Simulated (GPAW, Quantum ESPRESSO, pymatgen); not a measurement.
# GaCo: is the PBE cell converged?

A determination of GaCo (Zeitschrift fuer Metallkunde 73 311 1982; from the Crystallography Open Database) has the symmetry Pm-3m by its coordinates and, in the standard setting, a = 2.8831 Å; the temperature isn't stated. Of 1 other database entry left by a screen for date, conditions and known doubts (one for each paper, copies merged, outliers from papers on other subjects dropped), 1 agrees within 0.3 % on the edges; its volume differs by -0.5 %. The runs start from another database entry of the same phase, one of these (a = 2.8780 Å). The calculations give a static lattice, without the thermal and zero-point expansion that the measured cell holds, so a cell somewhat smaller than measured can be the better one. The base settings aren't converged: a higher cutoff moves the PBE volume by +0.4 %. Before PBE is judged against this, how far do numerical settings and the program move its result?

Method: plane-wave DFT, scalar-relativistic, without spin-orbit coupling; levels PBE, program as each step says, in Quantum ESPRESSO 7.5.

## Step 1: Starting point

Symmetry: Pm-3m, No. 221, cubic system. The conventional cell has a = 2.878 Å, b = 2.878 Å, c = 2.878 Å, α = 90.00°, β = 90.00°, γ = 90.00°. Ga has 8 Co at 2.49 Å nearest. Nearest to Co lie 8 Ga at 2.49 Å. Farther neighbours are not listed.

Structure file:

```cif
data_structure
_symmetry_space_group_name_H-M 'P 1'
_symmetry_Int_Tables_number 1
_cell_length_a 2.8780
_cell_length_b 2.8780
_cell_length_c 2.8780
_cell_angle_alpha 90.000
_cell_angle_beta 90.000
_cell_angle_gamma 90.000
_cell_volume 23.84
loop_
_atom_site_label
_atom_site_type_symbol
_atom_site_fract_x
_atom_site_fract_y
_atom_site_fract_z
_atom_site_occupancy
Ga1 Ga 0.50000 0.50000 0.50000 1
Co2 Co 0.00000 0.00000 0.00000 1
```

## Step 2: PBE, the base run (Quantum ESPRESSO, GBRV 1.5 ultrasoft)

The work starts with PBE at the base settings of this series. The cutoff is 544 eV.

Contents of pw.in:

```
&control
  calculation = 'vc-relax'
  pseudo_dir = './'
  outdir = './tmp'
  disk_io = 'none'
  tstress = .true.
  tprnfor = .true.
  forc_conv_thr = 3.89e-04
  etot_conv_thr = 1.0e-4
  nstep = 60
/
&system
  ibrav = 0
  nat = 2
  ntyp = 2
  ecutwfc = 40
  ecutrho = 240
  occupations = 'smearing'
  smearing = 'fd'
  degauss = 0.00367
  nspin = 2
  starting_magnetization(2) = 0.40
/
&electrons
  conv_thr = 1.0e-08
  mixing_beta = 0.4
  electron_maxstep = 120
/
&ions
/
&cell
  press_conv_thr = 0.15
/
ATOMIC_SPECIES
  Ga 69.723 ga_pbe_v1.4.uspp.F.UPF
  Co 58.933 co_pbe_v1.2.uspp.F.UPF
CELL_PARAMETERS angstrom
  2.87800000 0.00000000 0.00000000
  0.00000000 2.87800000 0.00000000
  0.00000000 0.00000000 2.87800000
ATOMIC_POSITIONS crystal
  Ga 0.50000000 0.50000000 0.50000000
  Co 0.00000000 0.00000000 0.00000000
K_POINTS automatic
  11 11 11 0 0 0
```

Command:

```
$ OMP_NUM_THREADS=1 mpirun -n 4 pw.x -nk 4 -in pw.in > pw.x.log
```

Output:

```text
Program PWSCF v.7.5 starts

     This program is part of the open-source Quantum ESPRESSO suite
     for quantum simulation of materials; please cite
         "P. Giannozzi et al., J. Phys.:Condens. Matter 21 395502 (2009);
         "P. Giannozzi et al., J. Phys.:Condens. Matter 29 465901 (2017);
         "P. Giannozzi et al., J. Chem. Phys. 152 154105 (2020);
          URL
     in publications or presentations arising from this work. More details at

     Parallel version (MPI & OpenMP), running on       4 processor cores
     Number of MPI processes:                 4
     Threads/MPI process:                     1

     MPI processes distributed on     1 nodes
     361957 MiB available memory on the printing compute node when the environment starts

     Current dimensions of program PWSCF are:
     Max number of different atomic species (ntypx) = 10
     Max number of k-points (npk) =  40000
     Max angular momentum in pseudopotentials (lmaxx) =  4
     Message from routine setup:
     using ibrav=0 with symmetry is DISCOURAGED, use correct ibrav instead

     K-points division:     npool     =       4
     Subspace diagonalization in iterative solution of the eigenvalue problem:
     a serial algorithm will be used

     G-vector sticks info
     --------------------
     sticks:   dense  smooth     PW     G-vecs:    dense   smooth      PW
     Sum         561     373    121                10059     5449    1021

     Using Slab Decomposition

     bravais-lattice index     =            0
     lattice parameter (alat)  =       5.4386  a.u.
     unit-cell volume          =     160.8677 (a.u.)^3
     number of atoms/cell      =            2
     number of atomic types    =            2
     number of electrons       =        36.00
     number of Kohn-Sham states=           22
     kinetic-energy cutoff     =      40.0000  Ry
     charge density cutoff     =     240.0000  Ry
     scf convergence threshold =      1.0E-08
     mixing beta               =       0.4000
     number of iterations used =            8  plain     mixing
     energy convergence thresh.=      1.0E-04
     force convergence thresh. =      3.9E-04
     press convergence thresh. =      1.5E-01
     Exchange-correlation= SLA  PW   PBE  PBE
                           (   1   4   3   4   0   0   0)
     nstep                     =           60

     celldm(1)=   5.438632  celldm(2)=   0.000000  celldm(3)=   0.000000
     celldm(4)=   0.000000  celldm(5)=   0.000000  celldm(6)=   0.000000

     crystal axes: (cart. coord. in units of alat)
               a(1) = (   1.000000   0.000000   0.000000 )
               a(2) = (   0.000000   1.000000   0.000000 )
               a(3) = (   0.000000   0.000000   1.000000 )

     reciprocal axes: (cart. coord. in units 2 pi/alat)
               b(1) = (  1.000000  0.000000  0.000000 )
               b(2) = (  0.000000  1.000000  0.000000 )
               b(3) = (  0.000000  0.000000  1.000000 )

     PseudoPot. # 1 for Ga read from file:
     ./ga_pbe_v1.4.uspp.F.UPF
     Pseudo is Ultrasoft + core correction, Zval = 19.0
     Generated by new atomic code, or converted to UPF format
     Using radial grid of  871 points,  6 beta functions with:
                l(1) =   0
                l(2) =   0
                l(3) =   1
                l(4) =   1
                l(5) =   2
                l(6) =   2
     Q(r) pseudized with  8 coefficients,  rinner =    1.250   1.250   1.250
                                                       1.250   1.250

     PseudoPot. # 2 for Co read from file:
     ./co_pbe_v1.2.uspp.F.UPF
     Pseudo is Ultrasoft + core correction, Zval = 17.0
     Generated by new atomic code, or converted to UPF format
     Using radial grid of  863 points,  6 beta functions with:
                l(1) =   0
                l(2) =   0
                l(3) =   1
                l(4) =   1
[...]
Q(r) pseudized with  8 coefficients,  rinner =    1.200   1.200   1.200
                                                       1.200   1.200

     atomic species   valence    mass     pseudopotential
     Ga               19.00    69.72300     Ga( 1.00)
     Co               17.00    58.93300     Co( 1.00)

     Starting magnetic structure
     atomic species   magnetization
     Ga              0.000
     Co              0.400

     48 Sym. Ops., with inversion, found

   Cartesian axes

     site n.     atom                  positions (alat units)
         1        Ga     tau(   1) = (   0.5000000   0.5000000   0.5000000  )
         2        Co     tau(   2) = (   0.0000000   0.0000000   0.0000000  )

     number of k points=    56  Fermi-Dirac smearing, width (Ry)=  0.0037
     [... k-point list left out ...]

     Dense  grid:    10059 G-vectors     FFT dimensions: (  27,  27,  27)

     Smooth grid:     5449 G-vectors     FFT dimensions: (  24,  24,  24)

     Estimated max dynamical RAM per process >      29.55 MB

     Estimated total dynamical RAM >     103.47 MB

     Check: negative core charge=   -0.000017
     Generating pointlists ...
     new r_m :   0.3572 (alat units)  1.9429 (a.u.) for type    1
     new r_m :   0.3572 (alat units)  1.9429 (a.u.) for type    2

[...]
Generated by new atomic code, or converted to UPF format
     Using radial grid of  871 points,  6 beta functions with:
[...]
Q(r) pseudized with  8 coefficients,  rinner =    1.250   1.250   1.250
                                                       1.250   1.250

     PseudoPot. # 2 for Co read from file:
     ./co_pbe_v1.2.uspp.F.UPF
     Pseudo is Ultrasoft + core correction, Zval = 17.0
     Generated by new atomic code, or converted to UPF format
     Using radial grid of  863 points,  6 beta functions with:
[...]
l(2) =   0
                l(3) =   1
                l(4) =   1
                l(5) =   2
                l(6) =   2
     Q(r) pseudized with  8 coefficients,  rinner =    1.200   1.200   1.200
                                                       1.200   1.200

     atomic species   valence    mass     pseudopotential
     Ga               19.00    69.72300     Ga( 1.00)
     Co               17.00    58.93300     Co( 1.00)

     Starting magnetic structure
     atomic species   magnetization
     Ga              0.000
     Co             -0.000

     48 Sym. Ops., with inversion, found

   Cartesian axes

     site n.     atom                  positions (alat units)
         1        Ga     tau(   1) = (   0.4999051   0.4999051   0.4999051  )
         2        Co     tau(   2) = (   0.0000000   0.0000000   0.0000000  )

     number of k points=    56  Fermi-Dirac smearing, width (Ry)=  0.0037
     [... k-point list left out ...]

     Dense  grid:    10059 G-vectors     FFT dimensions: (  27,  27,  27)

     Smooth grid:     5449 G-vectors     FFT dimensions: (  24,  24,  24)

     Estimated max dynamical RAM per process >      29.70 MB

     Estimated total dynamical RAM >     104.08 MB

     Check: negative core charge=   -0.000017
     Generating pointlists ...

     Initial potential from superposition of free atoms

     starting charge      34.0000, renormalised to      36.0000
     Starting wfcs are   25 randomized atomic wfcs

[...]
per-process dynamical memory:    36.3 Mb

     Self-consistent Calculation

[...]
c_bands:  1 eigenvalues not converged
     c_bands:  1 eigenvalues not converged
     c_bands:  1 eigenvalues not converged
     c_bands:  1 eigenvalues not converged
     c_bands:  1 eigenvalues not converged
[...]
total energy              =    -713.86417357 Ry
[...]
iteration #  9     ecut=    40.00 Ry     beta= 0.40
     Davidson diagonalization with overlap
     ethr =  2.45E-08,  avg # of iterations =  4.1

     total cpu time spent up to now is       22.0 secs

     total energy              =    -713.86417677 Ry
     estimated scf accuracy    <       0.00000048 Ry

     total magnetization       =    -0.00 Bohr mag/cell
     absolute magnetization    =     0.00 Bohr mag/cell

     iteration # 10     ecut=    40.00 Ry     beta= 0.40
     Davidson diagonalization with overlap
     ethr =  1.34E-09,  avg # of iterations =  1.3

     total cpu time spent up to now is       22.4 secs

     total energy              =    -713.86417667 Ry
     estimated scf accuracy    <       0.00000044 Ry

     total magnetization       =    -0.00 Bohr mag/cell
     absolute magnetization    =     0.00 Bohr mag/cell

     iteration # 11     ecut=    40.00 Ry     beta= 0.40
     Davidson diagonalization with overlap
     ethr =  1.22E-09,  avg # of iterations =  2.1

     total cpu time spent up to now is       22.9 secs

     total energy              =    -713.86417673 Ry
     estimated scf accuracy    <          1.4E-09 Ry

     total magnetization       =    -0.00 Bohr mag/cell
     absolute magnetization    =     0.00 Bohr mag/cell

     iteration # 12     ecut=    40.00 Ry     beta= 0.40
     Davidson diagonalization with overlap
     ethr =  3.75E-12,  avg # of iterations =  2.7

     total cpu time spent up to now is       23.5 secs

     total energy              =    -713.86417673 Ry
     estimated scf accuracy    <          2.0E-10 Ry

     total magnetization       =    -0.00 Bohr mag/cell
     absolute magnetization    =     0.00 Bohr mag/cell

     iteration # 13     ecut=    40.00 Ry     beta= 0.40
     Davidson diagonalization with overlap
     ethr =  5.53E-13,  avg # of iterations =  2.1

     Magnetic moment per site  (integrated on atomic sphere of radius R)
     atom   1 (R=0.357)  charge= 17.2166  magn=  0.0000
     atom   2 (R=0.357)  charge= 15.6960  magn= -0.0001

     total cpu time spent up to now is       24.0 secs

     End of self-consistent calculation
     [... eigenvalues left out ...]
     the Fermi energy is    17.9610 ev

!    total energy              =    -713.86417673 Ry
     estimated scf accuracy    <          5.7E-11 Ry
     smearing contrib. (-TS)   =      -0.00075441 Ry
     internal energy E=F+TS    =    -713.86342231 Ry

     The total energy is F=E-TS. E is the sum of the following terms:
     one-electron contribution =    -442.83660389 Ry
     hartree contribution      =     244.81750612 Ry
     xc contribution           =     -81.40737584 Ry
     ewald contribution        =    -434.43694870 Ry

     total magnetization       =    -0.00 Bohr mag/cell
     absolute magnetization    =     0.00 Bohr mag/cell

     convergence has been achieved in  13 iterations

     Forces acting on atoms (cartesian axes, Ry/au):

     atom    1 type  1   force =     0.00000000    0.00000000    0.00000000
     atom    2 type  2   force =     0.00000000    0.00000000    0.00000000

     Total force =     0.000000     Total SCF correction =     0.000000

     Computing stress (Cartesian axis) and pressure

          total   stress  (Ry/bohr**3)                   (kbar)     P=        0.20
   0.00000137   0.00000000   0.00000000            0.20        0.00        0.00
   0.00000000   0.00000137   0.00000000            0.00        0.20        0.00
   0.00000000   0.00000000   0.00000137            0.00        0.00        0.20

     Message from routine punch:
     Nothing written, as per user request (disk_io='none')

     [... timings left out ...]
=------------------------------------------------------------------------------=
   JOB DONE.
=------------------------------------------------------------------------------=
```

Elapsed: 25 s, on 4 MPI ranks of Arm Neoverse V2, shared host; peak memory 0.28 GiB.

Little changed from the start: no atom moved by 0.005 Å and no cell edge by 0.1 %.

Quantum ESPRESSO ends a cell relaxation with one calculation on a basis chosen anew, whose energy isn't comparable with those of the walk. The program keeps the symmetry of the start, so no distortion to lower symmetry was tested.

Conventional cell: a = 2.8775 Å (-0.20 %); volume 11.912 Å³ an atom; the starting moments died out.

PBE: volume error -0.6 %.

## Step 3: PBE, cutoff 735 eV

This run takes the base input with another plane-wave cutoff, for wavefunctions and density alike. Stress converges more slowly with the basis than energy does, so cells feel a low cutoff first.

Edit pw.in of step 2 so:

```diff
@@ -15,4 +15,4 @@
   ntyp = 2
-  ecutwfc = 40
-  ecutrho = 240
+  ecutwfc = 54
+  ecutrho = 324
   occupations = 'smearing'
```

Output:

```text
[banner, memory and clock lines left out]
Program PWSCF v.7.5 starts

          URL

     Message from routine setup:
     using ibrav=0 with symmetry is DISCOURAGED, use correct ibrav instead

     G-vector sticks info

     bravais-lattice index     =            0
     lattice parameter (alat)  =       5.4386  a.u.
     unit-cell volume          =     160.8677 (a.u.)^3
     number of atoms/cell      =            2
[...]
Computing stress (Cartesian axis) and pressure

          total   stress  (Ry/bohr**3)                   (kbar)     P=        0.10
[...]
0.00000000   0.00000065   0.00000000            0.00        0.10        0.00
   0.00000000   0.00000000   0.00000065            0.00        0.00        0.10

     Message from routine punch:
     Nothing written, as per user request (disk_io='none')

     [... timings left out ...]
[key lines of the parts left out:]
!    total energy              =    -713.86834893 Ry
total magnetization       =     0.00 Bohr mag/cell
the Fermi energy is    17.8803 ev
convergence has been achieved in  13 iterations
```

Wall time 43 s (4 MPI ranks); peak memory 0.33 GiB; 2.9 min of CPU time.

Conventional cell: a = 2.8809 Å (-0.08 %); volume 11.955 Å³ an atom; the starting moments died out.

PBE, cutoff 735 eV: volume error -0.2 %, against -0.6 % for PBE; the edges move by 0.12 % at most.

## Step 4: PBE, no spin

Spin polarisation is switched off, as a check that the run whose moments died equals one without spin.

Edit pw.in of step 3 so:

```diff
@@ -9,3 +9,3 @@
   etot_conv_thr = 1.0e-4
-  nstep = 60
+  nstep = 30
 /
@@ -15,4 +15,4 @@
   ntyp = 2
-  ecutwfc = 54
-  ecutrho = 324
+  ecutwfc = 40
+  ecutrho = 240
   occupations = 'smearing'
@@ -20,4 +20,2 @@
   degauss = 0.00367
-  nspin = 2
-  starting_magnetization(2) = 0.40
 /
```

Output:

```text
[banner, memory and clock lines left out]
Program PWSCF v.7.5 starts

          URL

     Message from routine setup:
     using ibrav=0 with symmetry is DISCOURAGED, use correct ibrav instead

     G-vector sticks info

     bravais-lattice index     =            0
     lattice parameter (alat)  =       5.4386  a.u.
     unit-cell volume          =     160.8677 (a.u.)^3
     number of atoms/cell      =            2
[...]
Total force =     0.000000     Total SCF correction =     0.000000

     Computing stress (Cartesian axis) and pressure

          total   stress  (Ry/bohr**3)                   (kbar)     P=        0.13
[...]
0.00000000   0.00000085   0.00000000            0.00        0.13        0.00
   0.00000000   0.00000000   0.00000085            0.00        0.00        0.13

     Message from routine punch:
     Nothing written, as per user request (disk_io='none')

     [... timings left out ...]
[key lines of the parts left out:]
!    total energy              =    -713.86418739 Ry
the Fermi energy is    17.9598 ev
convergence has been achieved in  11 iterations
```

It took 9.6 s on 4 MPI ranks; peak memory 0.25 GiB; 38 s of CPU time.

Conventional cell: a = 2.8775 Å (-0.19 %); volume 11.913 Å³ an atom.

PBE, no spin: volume error -0.6 %, against -0.6 % for PBE; the edges move by 0.00 % at most, and both runs are without moments.

## Step 5: PBE, k-mesh 8×8×8

This run takes the base input with another k-mesh, to see whether the cell has converged in Brillouin-zone sampling.

Edit pw.in of step 4 so:

```diff
@@ -9,3 +9,3 @@
   etot_conv_thr = 1.0e-4
-  nstep = 30
+  nstep = 60
 /
@@ -20,2 +20,4 @@
   degauss = 0.00367
+  nspin = 2
+  starting_magnetization(2) = 0.40
 /
@@ -42,2 +44,2 @@
 K_POINTS automatic
-  11 11 11 0 0 0
+  8 8 8 0 0 0
```

Output:

```text
[banner, memory and clock lines left out]
Program PWSCF v.7.5 starts

          URL

     Message from routine setup:
     using ibrav=0 with symmetry is DISCOURAGED, use correct ibrav instead

     G-vector sticks info

     bravais-lattice index     =            0
     lattice parameter (alat)  =       5.4386  a.u.
     unit-cell volume          =     160.8677 (a.u.)^3
     number of atoms/cell      =            2
[...]
Computing stress (Cartesian axis) and pressure

          total   stress  (Ry/bohr**3)                   (kbar)     P=       -0.45
[...]
0.00000000  -0.00000306   0.00000000            0.00       -0.45        0.00
   0.00000000   0.00000000  -0.00000306            0.00        0.00       -0.45

     Message from routine punch:
     Nothing written, as per user request (disk_io='none')

     [... timings left out ...]
[key lines of the parts left out:]
!    total energy              =    -713.86400181 Ry
total magnetization       =     0.00 Bohr mag/cell
the Fermi energy is    17.9778 ev
convergence has been achieved in  19 iterations
```

It took 18 s on 4 MPI ranks; peak memory 0.27 GiB.

Conventional cell: a = 2.8782 Å (-0.17 %); volume 11.921 Å³ an atom; the starting moments died out.

PBE, k-mesh 8×8×8: volume error -0.5 %, against -0.6 % for PBE; the final pressure is -0.04 GPa.

The last SCF ended with another moment than the walk before it, so cell and pressure belong to different states; the run is left out of the comparison.

[end of part 1 of 2]

[Logs are printed without paths, hosts, clocks, repeated set-up lines and the standing remarks that a program may print on its own settings, such as how far it seeks lower states.]

[Hosts, paths, dates, database ids (printed as entryN), source tags and the programs' standing remarks are cut or masked in the printed files.]

[Quantum ESPRESSO's closing line is left out.]
